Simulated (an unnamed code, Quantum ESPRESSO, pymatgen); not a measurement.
# ZnF2: is the PBE cell converged?

A determination of ZnF2 (doi:10.1107/S0108768100017353, 2001; from the Crystallography Open Database) has the symmetry P4_2/mnm by its coordinates and, in the standard setting, a = 4.7038 Å, c = 3.1336 Å, at 293 K. Of 2 other database entries left by a screen for date, conditions and known doubts (one for each paper, copies merged, outliers from papers on other subjects dropped), 2 agree within 0.3 % on the edges; their volumes differ by 0.0 to +0.1 %. The calculations give a static lattice, without the thermal and zero-point expansion that the measured cell holds, so a cell somewhat smaller than measured can be the better one. Before PBE is judged against this, how far do numerical settings and the program move its result?

Method: plane-wave DFT, scalar-relativistic, without spin-orbit coupling; levels PBE, program as each step says, in the unnamed code.

## 1. The structure

It takes space group P4_2/mnm (No. 136, tetragonal). The conventional cell has a = 4.704 Å, b = 4.704 Å, c = 3.134 Å, α = 90.00°, β = 90.00°, γ = 90.00°. Nearest to Zn lie 6 F at 2.02 to 2.04 Å. Nearest to F lie 3 Zn at 2.02 to 2.04 Å. Farther neighbours and most contacts between anions are not listed.

Structure file:

```cif
data_structure
_symmetry_space_group_name_H-M 'P4_2/mnm'
_symmetry_Int_Tables_number 136
_cell_length_a 4.7038
_cell_length_b 4.7038
_cell_length_c 3.1336
_cell_angle_alpha 90.000
_cell_angle_beta 90.000
_cell_angle_gamma 90.000
_cell_volume 69.33
loop_
_atom_site_label
_atom_site_type_symbol
_atom_site_symmetry_multiplicity
_atom_site_Wyckoff_symbol
_atom_site_fract_x
_atom_site_fract_y
_atom_site_fract_z
_atom_site_occupancy
Zn1 Zn 2 a 0.00000 0.00000 0.00000 1
F1 F 4 f 0.30350 0.30350 0.00000 1
```

## 2. PBE, the base run

PBE is the base level; it sets the cell against which the other runs are read. The cutoff is 420 eV.

input.yaml

```yaml
crystal:
  lattice:
    - [4.7038, 0.0, 0.0]
    - [0.0, 4.7038, 0.0]
    - [0.0, 0.0, 3.1336]
  atoms:
    - { symbol: Zn, position: [0.0, 0.0, 0.0] }
    - { symbol: Zn, position: [0.5, 0.5, 0.5] }
    - { symbol: F, position: [0.3035, 0.3035, 0.0] }
    - { symbol: F, position: [0.1965, 0.8035, 0.5] }
    - { symbol: F, position: [0.6965, 0.6965, 0.0] }
    - { symbol: F, position: [0.8035, 0.1965, 0.5] }
kpoints:
  mp_grid: { grid: [6, 6, 9] }
scf:
  occupations: { method: fermi_dirac, width: 0.05 }
hamiltonian:
  xc: pbe
  pseudopotentials: { kind: paw, paw: { folder: soft_1 } }
relax:
  f_tol: 0.01
  max_steps: 60
  cell: { stress_tol: 0.02 }
output:
  forces: true
  stress: true
  write_density: true
  write_potential: true
  elf: true
  volumetric_format: npy
```

Run with:

```sh
$ dft run input.yaml --threads 4 --pin off --max-ram 10240MiB --backend cpu --events-out ev --progress --plain --runs-dir out
```

Numbers of over 12 decimals in the logs are rounded to 6 here.

The program printed:

```text
Engine: dft, aarch64-unknown-linux-gnu
Pseudopotentials: kind: paw
Pseudopotential: Zn, paw, valence charge 12, recommended cutoff 420 eV (normal), soft_1/Zn.paw
Pseudopotential: F, paw, valence charge 7, recommended cutoff 420 eV (normal), soft_1/F.paw
Functional definition: PBE
  parameter kappa = 0.804
  parameter beta = 0.066725
  exchange = pbe_x(kappa = kappa, mu = beta*pi^2/3)
  correlation = pbe_c(beta = beta)
Crystal: 6 atoms, lattice volume = 69.333 Å³
Basis set: ecut = 420 eV, 1379 PW (Γ), exchange–correlation on 64×64×48 points (8 copies of the dense FFT grid, shifted against one another)
Bands: 32, of which v1, the nominal top of the filled ones, is band 26 counted from 1 (25 counted from 0)
Symmetry: 16 space group operations
Space group: P42/mnm (ITA 136), of the structure as read, at distance tolerance 4.1e-5 Å
k-points: 50 of 324
Non-local potential: Zn, projectors of the file, l = 0: 2, l = 1: 2, l = 2: 3, l = 3: 1
Non-local potential: F, projectors of the file, l = 0: 2, l = 1: 2, l = 2: 1
PAW form: soft (Blöchl's): semilocal exchange-correlation on the pseudo side does not see the compensation charge
PAW one-centre angular grid: Zn, 590 points (default); XC on 64 Gauss nodes
PAW one-centre angular grid: F, 110 points (default); XC on 64 Gauss nodes
Initial density: superposition of atomic densities (chi_scale 0.1, normalization cell, long waves kept (reshape's long-wave potential 0.02 eV rms))
Initial wavefunctions: pseudopotential atomic-orbital guess
Functional: x = pbe(κ = 0.804, μ = 0.219515), c = pbe(β = 0.066725)
SCF iter   1: F=—  HF=-9880.580759 eV  |F-HF|=—  |Δ(HF+E_count)|=         —  Δρ=2.00e-1  dr2=1.70e1  ethr=3.10e-3  ⟨swp⟩=6.0  Hψ=6977  notcnv=0
preconditioner: auto → Resta (q_TF=auto, 2.601 Å⁻¹)  ε∞=4.3  [insulator: Δε(μ)=2.747 eV  Ē_g=17.804 eV  σ=0.050 eV  W_gap=1.00  n_scr=18 (ndim 8)  ℏωp=32.2 eV  f_vac=0.067  D(μ)=0.00/eV (n_scr^D=0)  ε∞_Penn≈4.3]
SCF iter   2: F=—  HF=-9874.798163 eV  |F-HF|=—  |Δ(HF+E_count)|=    5.78e0  Δρ=4.19e-2  dr2=9.37e-1  ethr=3.10e-3  ⟨swp⟩=3.0  Hψ=4486  notcnv=0  defer=90
SCF iter   3: F=—  HF=-9874.209438 eV  |F-HF|=—  |Δ(HF+E_count)|=   5.89e-1  Δρ=2.49e-2  dr2=4.23e-1  ethr=1.80e-3  ⟨swp⟩=2.0  Hψ=3303  notcnv=0  defer=91
SCF iter   4: F=—  HF=-9874.113161 eV  |F-HF|=—  |Δ(HF+E_count)|=   9.63e-2  Δρ=1.17e-2  dr2=3.21e-2  ethr=8.13e-4  ⟨swp⟩=3.0  Hψ=3052  notcnv=0  defer=91
SCF iter   5: F=—  HF=-9874.154198 eV  |F-HF|=—  |Δ(HF+E_count)|=   4.10e-2  Δρ=7.37e-3  dr2=2.35e-2  ethr=6.17e-5  ⟨swp⟩=2.0  Hψ=3309  notcnv=0  defer=91
SCF iter   6: F=—  HF=-9874.146159 eV  |F-HF|=—  |Δ(HF+E_count)|=   8.04e-3  Δρ=2.23e-3  dr2=2.02e-3  ethr=4.53e-5  ⟨swp⟩=2.0  Hψ=2832  notcnv=0  defer=91
SCF iter   7: F=—  HF=-9874.145986 eV  |F-HF|=—  |Δ(HF+E_count)|=   1.73e-4  Δρ=5.48e-4  dr2=1.18e-4  ethr=3.88e-6  ⟨swp⟩=2.0  Hψ=2607  notcnv=0  defer=91
SCF iter   8: F=—  HF=-9874.146028 eV  |F-HF|=—  |Δ(HF+E_count)|=   4.25e-5  Δρ=9.47e-5  dr2=4.09e-6  ethr=2.27e-7  ⟨swp⟩=2.0  Hψ=2604  notcnv=0  defer=91
SCF iter   9: F=—  HF=-9874.145995 eV  |F-HF|=—  |Δ(HF+E_count)|=   3.33e-5  Δρ=2.14e-5  dr2=1.81e-7  ethr=7.86e-9  ⟨swp⟩=2.0  Hψ=2494  notcnv=0  defer=91
SCF iter  10: F=-9874.145995 eV  HF=-9874.145995 eV  |F-HF|=2.16e-9  |Δ(HF+E_count)|=   6.23e-8  Δρ=1.55e-6  dr2=1.17e-9  ethr=1.92e-10  ⟨swp⟩=8.4  Hψ=10333  notcnv=0
SCF 1 converged in 10 iterations: F = -9874.145995 eV  dr2 = 1.17e-9
  greatest PAW one-centre occupation: 0.995 electrons in one spin orbital (limit 2), on the Zn atom at site 0 (counted from 0), in its partial waves of l = 2
relax step   1: F+E_penalty+E_count = -9874.14599488 eV  Δ(F+E_penalty+E_count) = +0.000e0 eV  max|allowed force component| = 3.007e-2 eV/Å  Δτ_max = 0.0000 Å  P = +6.097 GPa  Ω = 69.333 Å³  (10 SCF iters, dr2 threshold 1.00e-7 eV, accepted)
[... from here on, the SCF cycles and remarks between the steps are left out ...]
relax step   2: F+E_penalty+E_count = -9874.18842190 eV  Δ(F+E_penalty+E_count) = -4.243e-2 eV  max|allowed force component| = 4.533e-4 eV/Å  Δτ_max = 0.0006 Å  P = +2.889 GPa  Ω = 71.081 Å³  energy of the carried Pulay correction = -5.992e-3 eV  (7 SCF iters, dr2 threshold 6.00e-7 eV, accepted)
relax step   3: F+E_penalty+E_count = -9874.19861185 eV  Δ(F+E_penalty+E_count) = -1.019e-2 eV  max|allowed force component| = 1.532e-2 eV/Å  Δτ_max = 0.0018 Å  P = +0.184 GPa  Ω = 72.746 Å³  energy of the carried Pulay correction = -1.156e-2 eV  (6 SCF iters, dr2 threshold 6.00e-7 eV, accepted)
relax step   4: F+E_penalty+E_count = -9874.19835941 eV  Δ(F+E_penalty+E_count) = +2.524e-4 eV  max|allowed force component| = 8.013e-4 eV/Å  Δτ_max = 0.0039 Å  P = +0.000 GPa  Ω = 72.903 Å³  energy of the carried Pulay correction = -1.208e-2 eV  (5 SCF iters, dr2 threshold 1.30e-7 eV, accepted)
relax step   5: F+E_penalty+E_count = -9874.19836027 eV  Δ(F+E_penalty+E_count) = -8.579e-7 eV  max|allowed force component| = 2.578e-4 eV/Å  Δτ_max = 0.0001 Å  P = +0.000 GPa  Ω = 72.914 Å³  energy of the carried Pulay correction = -1.212e-2 eV  (4 SCF iters, dr2 threshold 2.37e-8 eV, accepted)
relax step   6: F+E_penalty+E_count = -9874.19834539 eV  Δ(F+E_penalty+E_count) = +1.488e-5 eV  max|allowed force component| = 9.656e-6 eV/Å  Δτ_max = 0.0000 Å  P = -0.000 GPa  Ω = 72.920 Å³  energy of the carried Pulay correction = -1.214e-2 eV  (5 SCF iters, dr2 threshold 3.03e-9 eV, accepted)
relax step   7: F+E_penalty+E_count = -9874.21400111 eV  Δ(F+E_penalty+E_count) = -1.566e-2 eV  max|allowed force component| = 2.036e-4 eV/Å  Δτ_max = 0.0000 Å  P = +0.347 GPa  Ω = 72.920 Å³  stress off target by 3.71e-1 GPa  SCF on the basis re-selected at this cell (its energy is not comparable with the rows above)  (8 SCF iters)
relax step   8: F+E_penalty+E_count = -9874.21353213 eV  Δ(F+E_penalty+E_count) = +4.690e-4 eV  max|allowed force component| = 9.949e-4 eV/Å  Δτ_max = 0.0011 Å  P = +0.057 GPa  Ω = 73.150 Å³  energy of the carried Pulay correction = -7.755e-4 eV  (5 SCF iters, dr2 threshold 3.44e-7 eV, accepted)
relax step   9: F+E_penalty+E_count = -9874.21340198 eV  Δ(F+E_penalty+E_count) = +1.301e-4 eV  max|allowed force component| = 1.172e-4 eV/Å  Δτ_max = 0.0001 Å  P = -0.001 GPa  Ω = 73.191 Å³  energy of the carried Pulay correction = -9.129e-4 eV  (5 SCF iters, dr2 threshold 8.07e-9 eV, accepted)
relax step  10: F+E_penalty+E_count = -9874.21438195 eV  Δ(F+E_penalty+E_count) = -9.800e-4 eV  max|allowed force component| = 1.287e-4 eV/Å  Δτ_max = 0.0000 Å  P = +0.007 GPa  Ω = 73.191 Å³  stress off target by 1.12e-2 GPa  SCF on the basis re-selected at this cell (its energy is not comparable with the rows above)  (7 SCF iters)
basis re-selected at this cell: Δ(F+E_penalty+E_count) = -9.800e-4 eV, ΔP = +0.008 GPa vs the last step (what re-selecting the basis moved, of the pressure what is left beyond the Pulay correction that the steps carried, after the strain that the cell walked since its last selection, with what the two solves' SCF thresholds leave and, on support functions, any second-order correction that the steps lacked; it is no m [...]
SCF converged after 7 iterations
Free energy (F): -9874.214382 eV
Harris-Foulkes:  -9874.214382 eV  (|F-HF|=3.64e-12)
Internal energy: -9874.214382 eV  (E = F + TS)
E sigma→0 (E₀):  -9874.214382 eV
Fermi energy:    4.735901 eV
--- Per-component energies (eV) ---
  E_band       = -132.565797
  E_kinetic    = 1078.238626
  E_local      = -6341.982630  (includes V_loc(G=0)·N_el)
  E_nonlocal   = 2008.805405
  E_hartree    = 2381.060026
  E_xc         = -460.308700
  E_vxc        = -491.077350  (∫ρ·V_xc dr)
  E_paw        = -4626.237518  (= ΣΔE_a)
  E_vpaw       = -1148.672022  (= ΣTr[D̂ρ^β])
  E_aug_tail   = 0.002158  (compensation charges beyond the density's cutoff)
  E_ewald      = -3913.791749
  E_smearing   = -0.000000  (= −TS)
  E_closure    = 0.000000  (closes the sum)
  Σ components = -9874.214382   (vs F -9874.214382, Δ=0.00e0)
--- Forces (eV/Å), atoms counted from 1 ---
  atom   1  Zn     0.00000000     0.00000000     0.00000000
  atom   2  Zn     0.00000000     0.00000000     0.00000000
  atom   3  F      0.00012866     0.00012866     0.00000000
  atom   4  F     -0.00012866     0.00012866     0.00000000
  atom   5  F     -0.00012866    -0.00012866     0.00000000
  atom   6  F      0.00012866    -0.00012866     0.00000000
  max |Σ_I F_I| component: 8.67e-19 eV/Å
--- Stress (GPa, compression-positive) ---
        0.011213       0.000000       0.000000
        0.000000       0.011213       0.000000
        0.000000       0.000000      -0.002166
  P = ⅓ Tr σ = 0.0068 GPa (0.068 kbar)
--- Band table (eV; the first three rows and the last of 50) ---
  k-point 0: bands = [... 22 lower, 2.0232, 2.6522, 2.6522, 2.8766, 6.4008, 11.9616, 12.6036, 12.6036, ... 2 higher]
  k-point 1: bands = [... 22 lower, 1.9710, 2.5062, 2.5062, 2.7879, 6.8241, 12.0259, 12.9267, 12.9267, ... 2 higher]
  k-point 2: bands = [... 22 lower, 1.8292, 2.2140, 2.2140, 2.5278, 7.8520, 12.1242, 13.7659, 13.7659, ... 2 higher]
  k-point 49: bands = [... 22 lower, 1.9056, 1.9056, 2.1276, 2.1276, 10.7941, 10.7941, 14.2578, 14.2578, ... 2 higher]
--- Relaxed structure (8 steps of the walk, 8 accepted, 2 SCFs on fresh bases) ---
  F+E_penalty+E_count = -9874.21438195 eV   max|allowed force component| = 1.287e-4 eV/Å   (the final SCF, on the basis selected at the relaxed cell)
  cell:  # Å, volume = 73.1909 Å³
    - [4.801253, 0, 0.0]
    - [0, 4.801253, 0.0]
    - [0.0, 0.0, 3.175030]
  atoms:
    - { symbol: Zn, position: [0, 0, 0.0] }
    - { symbol: Zn, position: [0.5, 0.5, 0.500000] }
    - { symbol: F, position: [0.304404, 0.304404, 0.0] }
    - { symbol: F, position: [0.195596, 0.804404, 0.500000] }
    - { symbol: F, position: [0.695596, 0.695596, 0.0] }
    - { symbol: F, position: [0.804404, 0.195596, 0.500000] }
```

Run time: 17 s. Hardware: 4 threads of Arm Neoverse V2, shared host; peak memory 0.42 GiB; 63 s of CPU time.

Relaxation path:

```
step  energy less that of the first step (eV)  largest force component (eV/Å)  pressure (GPa)  volume (Å³)
   1                                   0.0000                          0.0301            6.10        69.33
   2                                  -0.0424                          0.0005            2.89        71.08
   3                                  -0.0526                          0.0153            0.18        72.75
   4                                  -0.0524                          0.0008            0.00        72.90
   5                                  -0.0524                          0.0003            0.00        72.91
   6                                  -0.0523                          0.0000            0.00        72.92
  7*                                  -0.0680                          0.0002            0.35        72.92
   8                                  -0.0675                          0.0010            0.06        73.15
   9                                  -0.0674                          0.0001            0.00        73.19
 10*                                  -0.0684                          0.0001            0.01        73.19
```

Relaxation steps marked * repeat the geometry before them on a plane-wave basis chosen anew for their cell, so energy and pressure can jump there.

The run keeps the 16 symmetry operations that it works with, so distortions that break them were not tested.

```
conventional cell, symmetrised  before  after  change
                         a (Å)   4.704  4.801  +2.1 %
                         b (Å)   4.704  4.801  +2.1 %
                         c (Å)   3.134  3.175  +1.3 %
              volume (Å³/atom)   11.56  12.20  +5.6 %
```

The relaxed structure:

```
Zn F
1.0
     4.80125    0.00000    0.00000
     0.00000    4.80125    0.00000
     0.00000    0.00000    3.17503
Zn F
2 4
Direct
  0.00000 0.00000 0.00000
  0.50000 0.50000 0.50000
  0.30440 0.30440 0.00000
  0.19560 0.80440 0.50000
  0.69560 0.69560 0.00000
  0.80440 0.19560 0.50000
```

Conventional cell: a = 4.8012 Å (+2.07 %), c = 3.1750 Å (+1.32 %); volume 12.198 Å³ an atom.

PBE: volume error +5.6 %.

## 3. PBE, cutoff 600 eV

This run takes the base input with another plane-wave cutoff. Stress converges more slowly with the basis than energy does, so cells feel a low cutoff first.

input.yaml: that of step 2 with these lines changed.

```diff
@@ -26,5 +26,3 @@
   stress: true
-  write_density: true
-  write_potential: true
-  elf: true
-  volumetric_format: npy
+basis:
+  ecutwfc: 600
```

The program printed:

```text
[...]
Crystal: 6 atoms, lattice volume = 69.333 Å³
Basis set: ecut = 600 eV, 2313 PW (Γ), exchange–correlation on 80×80×54 points (8 copies of the dense FFT grid, shifted against one another)
Bands: 32, of which v1, the nominal top of the filled ones, is band 26 counted from 1 (25 counted from 0)
Symmetry: 16 space group operations
[...]
k-points: 50 of 324
[...]
cell:  # Å, volume = 73.1526 Å³
    - [4.800812, 0, 0.0]
    - [0, 4.800812, 0.0]
    - [0.0, 0.0, 3.173950]
  atoms:
    - { symbol: Zn, position: [0, 0, 0.0] }
    - { symbol: Zn, position: [0.5, 0.5, 0.500000] }
    - { symbol: F, position: [0.304407, 0.304407, 0.0] }
    - { symbol: F, position: [0.195593, 0.804407, 0.500000] }
    - { symbol: F, position: [0.695593, 0.695593, 0.0] }
    - { symbol: F, position: [0.804407, 0.195593, 0.500000] }
[key lines of the parts left out:]
SCF converged after 6 iterations
Free energy (F): -9874.244525 eV
Fermi energy:    4.741683 eV
P = ⅓ Tr σ = 0.0033 GPa (0.033 kbar)
```

The job ended after 15 s (4 threads; peak memory 0.51 GiB).

Conventional cell: a = 4.8008 Å (+2.06 %), c = 3.1740 Å (+1.29 %); volume 12.192 Å³ an atom.

PBE, cutoff 600 eV: volume error +5.5 %, against +5.6 % for PBE; the edges move by 0.03 % at most.

## 4. PBE, k-mesh 8×8×12

This run takes the base input with another k-mesh, to see whether the cell has converged in Brillouin-zone sampling.

input.yaml: that of step 3 with these lines changed.

```diff
@@ -13,3 +13,3 @@
 kpoints:
-  mp_grid: { grid: [6, 6, 9] }
+  mp_grid: { grid: [8, 8, 12] }
 scf:
@@ -26,3 +26 @@
   stress: true
-basis:
-  ecutwfc: 600
```

The program printed:

```text
[...]
Crystal: 6 atoms, lattice volume = 69.333 Å³
Basis set: ecut = 420 eV, 1379 PW (Γ), exchange–correlation on 64×64×48 points (8 copies of the dense FFT grid, shifted against one another)
Bands: 32, of which v1, the nominal top of the filled ones, is band 26 counted from 1 (25 counted from 0)
Symmetry: 16 space group operations
[...]
k-points: 105 of 768
[...]
cell:  # Å, volume = 73.1901 Å³
    - [4.801251, 0, 0.0]
    - [0, 4.801251, 0.0]
    - [0.0, 0.0, 3.174996]
  atoms:
    - { symbol: Zn, position: [0, 0, 0.0] }
    - { symbol: Zn, position: [0.500000, 0.500000, 0.500000] }
    - { symbol: F, position: [0.304403, 0.304403, 0.0] }
    - { symbol: F, position: [0.195597, 0.804403, 0.500000] }
    - { symbol: F, position: [0.695597, 0.695597, 0.0] }
    - { symbol: F, position: [0.804403, 0.195597, 0.500000] }
[key lines of the parts left out:]
SCF converged after 7 iterations
Free energy (F): -9874.214459 eV
Fermi energy:    4.755991 eV
P = ⅓ Tr σ = 0.0074 GPa (0.074 kbar)
```

Run time: 27 s. Hardware: 4 threads; peak memory 0.5 GiB.

Conventional cell: a = 4.8012 Å (+2.07 %), c = 3.1750 Å (+1.32 %); volume 12.198 Å³ an atom.

PBE, k-mesh 8×8×12: volume error +5.6 %, against +5.6 % for PBE; the edges move by 0.00 % at most.

## 5. PBE, norm-conserving

Norm-conserving potentials replace PAW as a check on the core treatment; they need a much higher cutoff.

input.yaml: that of step 4 with these lines changed.

```diff
@@ -13,3 +13,3 @@
 kpoints:
-  mp_grid: { grid: [8, 8, 12] }
+  mp_grid: { grid: [6, 6, 9] }
 scf:
@@ -18,3 +18,3 @@
   xc: pbe
-  pseudopotentials: { kind: paw, paw: { folder: soft_1 } }
+  pseudopotentials: { kind: nc }
 relax:
```

The program printed:

```text
[...]
Crystal: 6 atoms, lattice volume = 69.333 Å³
Basis set: ecut = 1320 eV, 7563 PW (Γ), exchange–correlation on 120×120×80 points (8 copies of the dense FFT grid, shifted against one another)
Bands: 41, of which v1, the nominal top of the filled ones, is band 34 counted from 1 (33 counted from 0)
Symmetry: 16 space group operations
[...]
k-points: 50 of 324
[...]
cell:  # Å, volume = 72.9726 Å³
    - [4.795765, 0, 0.0]
    - [0, 4.795765, 0.0]
    - [0.0, 0.0, 3.172809]
  atoms:
    - { symbol: Zn, position: [0, 0, 0.0] }
    - { symbol: Zn, position: [0.5, 0.5, 0.5] }
    - { symbol: F, position: [0.304371, 0.304371, 0.0] }
    - { symbol: F, position: [0.195629, 0.804371, 0.5] }
    - { symbol: F, position: [0.695629, 0.695629, 0.0] }
    - { symbol: F, position: [0.804371, 0.195629, 0.5] }
[key lines of the parts left out:]
SCF converged after 9 iterations
Free energy (F): -14112.172269 eV
Fermi energy:    6.390708 eV
P = ⅓ Tr σ = 0.0045 GPa (0.045 kbar)
```

It took 59 s on 4 threads; peak memory 0.93 GiB.

Conventional cell: a = 4.7958 Å (+1.96 %), c = 3.1728 Å (+1.25 %); volume 12.162 Å³ an atom.

PBE, norm-conserving: volume error +5.2 %, against +5.6 % for PBE; the edges move by 0.11 % at most.

(Continued in part 2 of 2.)

[Logs are printed without paths, hosts, clocks, repeated set-up lines and the standing remarks that a program may print on its own settings, such as how far it seeks lower states.]

[Hosts, paths, dates, database ids (printed as entryN), source tags and the programs' standing remarks are cut or masked in the printed files.]

[Quantum ESPRESSO's closing line is left out.]

[This study's Quantum ESPRESSO runs used version 7.5.]
